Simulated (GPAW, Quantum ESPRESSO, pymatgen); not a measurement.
# GaCo: is the PBE cell converged?

A determination of GaCo (Zeitschrift fuer Metallkunde 73 311 1982; from the Crystallography Open Database) has the symmetry Pm-3m by its coordinates and, in the standard setting, a = 2.8831 Å; the temperature isn't stated. Of 1 other database entry left by a screen for date, conditions and known doubts (one for each paper, copies merged, outliers from papers on other subjects dropped), 1 agrees within 0.3 % on the edges; its volume differs by -0.5 %. The runs start from another database entry of the same phase, one of these (a = 2.8780 Å). The calculations give a static lattice, without the thermal and zero-point expansion that the measured cell holds, so a cell somewhat smaller than measured can be the better one. The base settings aren't converged: a higher cutoff moves the PBE volume by +0.4 %. Before PBE is judged against this, how far do numerical settings and the program move its result?

Main program and level: Quantum ESPRESSO 7.5; plane-wave DFT, scalar-relativistic, without spin-orbit coupling; levels PBE, program as each step says.

Report form: the programs' logs are mostly left out.

**1. Set-up**

The structure is cubic, space group Pm-3m (No. 221). The conventional cell has a = 2.878 Å, b = 2.878 Å, c = 2.878 Å, α = 90.00°, β = 90.00°, γ = 90.00°. Nearest to Ga lie 8 Co at 2.49 Å. Co has 8 Ga at 2.49 Å nearest. Farther neighbours are not listed.

**2. PBE, the base run (Quantum ESPRESSO, GBRV 1.5 ultrasoft)**

The work starts with PBE at the base settings of this series. The cutoff is 544 eV.

The input, pw.in:

```
&control
  calculation = 'vc-relax'
  pseudo_dir = './'
  outdir = './tmp'
  disk_io = 'none'
  tstress = .true.
  tprnfor = .true.
  forc_conv_thr = 3.89e-04
  etot_conv_thr = 1.0e-4
  nstep = 60
/
&system
  ibrav = 0
  nat = 2
  ntyp = 2
  ecutwfc = 40
  ecutrho = 240
  occupations = 'smearing'
  smearing = 'fd'
  degauss = 0.00367
  nspin = 2
  starting_magnetization(2) = 0.40
/
&electrons
  conv_thr = 1.0e-08
  mixing_beta = 0.4
  electron_maxstep = 120
/
&ions
/
&cell
  press_conv_thr = 0.15
/
ATOMIC_SPECIES
  Ga 69.723 ga_pbe_v1.4.uspp.F.UPF
  Co 58.933 co_pbe_v1.2.uspp.F.UPF
CELL_PARAMETERS angstrom
  2.87800000 0.00000000 0.00000000
  0.00000000 2.87800000 0.00000000
  0.00000000 0.00000000 2.87800000
ATOMIC_POSITIONS crystal
  Ga 0.50000000 0.50000000 0.50000000
  Co 0.00000000 0.00000000 0.00000000
K_POINTS automatic
  11 11 11 0 0 0
```

The run is started by

```bash
> OMP_NUM_THREADS=1 mpirun -n 4 pw.x -nk 4 -in pw.in > pw.x.log
```

The job ended after 25 s (4 MPI ranks of Arm Neoverse V2, shared host; peak memory 0.28 GiB).

Little changed from the start: no atom moved by 0.005 Å and no cell edge by 0.1 %.

Quantum ESPRESSO ends a cell relaxation with one calculation on a basis chosen anew, whose energy isn't comparable with those of the walk. The program keeps the symmetry of the start, so no distortion to lower symmetry was tested.

Conventional cell: a = 2.8775 Å (-0.20 %); volume 11.912 Å³ an atom; the starting moments died out.

PBE: volume error -0.6 %.

**3. PBE, cutoff 735 eV**

This run takes the base input with another plane-wave cutoff, for wavefunctions and density alike. Stress converges more slowly with the basis than energy does, so cells feel a low cutoff first.

Edit pw.in of step 2 so:

```diff
@@ -15,4 +15,4 @@
   ntyp = 2
-  ecutwfc = 40
-  ecutrho = 240
+  ecutwfc = 54
+  ecutrho = 324
   occupations = 'smearing'
```

It took 43 s on 4 MPI ranks; peak memory 0.33 GiB; 2.9 min of CPU time.

Conventional cell: a = 2.8809 Å (-0.08 %); volume 11.955 Å³ an atom; the starting moments died out.

PBE, cutoff 735 eV: volume error -0.2 %, against -0.6 % for PBE; the edges move by 0.12 % at most.

**4. PBE, k-mesh 8×8×8**

This run takes the base input with another k-mesh, to see whether the cell has converged in Brillouin-zone sampling.

Edit pw.in of step 3 so:

```diff
@@ -15,4 +15,4 @@
   ntyp = 2
-  ecutwfc = 54
-  ecutrho = 324
+  ecutwfc = 40
+  ecutrho = 240
   occupations = 'smearing'
@@ -44,2 +44,2 @@
 K_POINTS automatic
-  11 11 11 0 0 0
+  8 8 8 0 0 0
```

Run time: 18 s. Hardware: 4 MPI ranks; peak memory 0.27 GiB; 70 s of CPU time.

Conventional cell: a = 2.8782 Å (-0.17 %); volume 11.921 Å³ an atom; the starting moments died out.

PBE, k-mesh 8×8×8: volume error -0.5 %, against -0.6 % for PBE; the final pressure is -0.04 GPa.

The last SCF ended with another moment than the walk before it, so cell and pressure belong to different states; the run is left out of the comparison.

**5. PBE, cutoff 408 eV**

Edit pw.in of step 4 so:

```diff
@@ -15,4 +15,4 @@
   ntyp = 2
-  ecutwfc = 40
-  ecutrho = 240
+  ecutwfc = 30
+  ecutrho = 180
   occupations = 'smearing'
@@ -44,2 +44,2 @@
 K_POINTS automatic
-  8 8 8 0 0 0
+  11 11 11 0 0 0
```

It took 23 s on 4 MPI ranks; peak memory 0.24 GiB.

Conventional cell: a = 2.7960 Å (-3.02 %); volume 10.929 Å³ an atom; the starting moments died out.

PBE, cutoff 408 eV: volume error -8.8 %, against -0.6 % for PBE; the final pressure is -22.62 GPa.

The run started with spin, lost its moment and ended off zero pressure; the cause wasn't traced, so it is left out of the comparison.

**6. PBE, k-mesh 14×14×14**

Edit pw.in of step 5 so:

```diff
@@ -15,4 +15,4 @@
   ntyp = 2
-  ecutwfc = 30
-  ecutrho = 180
+  ecutwfc = 40
+  ecutrho = 240
   occupations = 'smearing'
@@ -44,2 +44,2 @@
 K_POINTS automatic
-  11 11 11 0 0 0
+  14 14 14 0 0 0
```

The job ended after 40 s (4 MPI ranks; peak memory 0.31 GiB).

Conventional cell: a = 2.8777 Å (-0.19 %); volume 11.915 Å³ an atom; the starting moments died out.

PBE, k-mesh 14×14×14: volume error -0.6 %, against -0.6 % for PBE; the edges move by 0.01 % at most.

**7. PBE (GPAW)**

Another program, GPAW, with other potentials tests how much of the PBE result belongs to the implementation.

The input, run.py:

```python
from ase import Atoms
from ase.constraints import FixSymmetry
from ase.filters import FrechetCellFilter
from ase.optimize import BFGS
from ase.parallel import parprint
from gpaw import GPAW, PW, FermiDirac

atoms = Atoms(["Ga", "Co"],
              cell=[[2.878, 0.0, 0.0], [0.0, 2.878, 0.0], [0.0, 0.0, 2.878]],
              scaled_positions=[[0.5, 0.5, 0.5], [0.0, 0.0, 0.0]],
              magmoms=[0.0, 2.0],
              pbc=True)
atoms.calc = GPAW(mode=PW(700), xc="PBE", kpts={"size": (11, 11, 11), "gamma": True},
                  occupations=FermiDirac(0.05), convergence={"density": 1e-6}, maxiter=150, txt="gpaw.txt")
atoms.set_constraint(FixSymmetry(atoms))
opt = BFGS(FrechetCellFilter(atoms), trajectory="relax.traj")
done = opt.run(fmax=0.01, steps=60)
parprint("converged:", done)
parprint("cell:", atoms.cell.cellpar().round(5))
parprint("pressure (GPa): %.3f" % (-atoms.get_stress()[:3].mean() * 160.21766))
```

The run is started by

```bash
> OMP_NUM_THREADS=1 mpirun -n 4 gpaw python run.py > run.log
```

Conventional cell: a = 2.8910 Å (+0.28 %); volume 12.082 Å³ an atom; the starting moments died out.

PBE (GPAW): volume error +0.8 %, against -0.6 % for PBE; the edges move by 0.47 % at most; the base run's own cutoff isn't converged, which accounts for part at most of it.

**8. PBE (QE, PseudoDojo)**

Quantum ESPRESSO runs PBE again with another set of potentials, PseudoDojo 0.4.1 norm-conserving, and a cutoff of 1143 eV that wasn't tested.

Edit pw.in of step 6 so:

```diff
@@ -15,4 +15,4 @@
   ntyp = 2
-  ecutwfc = 40
-  ecutrho = 240
+  ecutwfc = 84
+  ecutrho = 336
   occupations = 'smearing'
@@ -34,4 +34,4 @@
 ATOMIC_SPECIES
-  Ga 69.723 ga_pbe_v1.4.uspp.F.UPF
-  Co 58.933 co_pbe_v1.2.uspp.F.UPF
+  Ga 69.723 Ga.upf
+  Co 58.933 Co.upf
 CELL_PARAMETERS angstrom
@@ -44,2 +44,2 @@
 K_POINTS automatic
-  14 14 14 0 0 0
+  11 11 11 0 0 0
```

The run is started by

```bash
> OMP_NUM_THREADS=1 mpirun -n 4 pw.x -nk 4 -in pw.in > pw.x.log
```

The job ended after 58 s (4 MPI ranks; peak memory 0.3 GiB).

Conventional cell: a = 2.8744 Å (-0.30 %); volume 11.875 Å³ an atom; the starting moments died out.

PBE (QE, PseudoDojo): volume error -0.9 %, against -0.6 % for PBE; the edges move by 0.11 % at most.

**9. All runs together**

| run | Δa (%) | ΔV (%) | wall time |
| --- | --- | --- | --- |
| PBE | -0.20 | -0.6 | 25 s |
| PBE, cutoff 735 eV | -0.08 | -0.2 | 43 s |
| PBE, k-mesh 14×14×14 | -0.19 | -0.6 | 40 s |
| PBE (GPAW) | +0.28 | +0.8 | – |
| PBE (QE, PseudoDojo) | -0.30 | -0.9 | 58 s |

Quantum ESPRESSO times are on 4 MPI ranks of Arm Neoverse V2, shared host.

**10. Outcome**

```yaml
measured_volume: 11.983 Å³ an atom
pbe_base_settings: 11.912 Å³ an atom (-0.6 %)
range_over_the_runs_of_the_table: -0.9 to +0.8 %
```

In words: Among the runs of the table, settings and programs move the PBE volume by 1.4 points at most (PBE (GPAW)) and single edges by 0.47 %, against a volume error of -0.6 % in the base run. A denser mesh and a higher cutoff move no edge by more than 0.12 %, so the base run isn't converged beyond that, and a plateau wasn't shown. The change in volume isn't small beside the error itself, so the nearness to experiment shouldn't be read finely. Across programs and their potentials the volume differs by +1.4 points (PBE (GPAW)) and -0.3 points (PBE (QE, PseudoDojo)); against the run at the higher cutoff the differences are +1.1 and -0.7 points. For PBE (GPAW), the base run's own cutoff isn't converged, which accounts for part at most of it. Thermal and zero-point motion add to the measured volume, from a few tenths of a percent in stiff or open networks to a few percent in soft salts, soft metals and crystals of the lightest elements. A static lattice lacks it, so the fair target lies below the measured volume, by an amount that wasn't calculated. The other entries differ from the reference by up to 0.5 % in volume. The series held 12 more runs that this account leaves out, of which 1 used unsound settings on purpose and 3 others didn't finish. Their results may lie outside the ranges given here.

[Logs are printed without paths, hosts, clocks, repeated set-up lines and the standing remarks that a program may print on its own settings, such as how far it seeks lower states.]

[Hosts, paths, dates, database ids (printed as entryN), source tags and the programs' standing remarks are cut or masked in the printed files.]

[Quantum ESPRESSO's closing line is left out.]
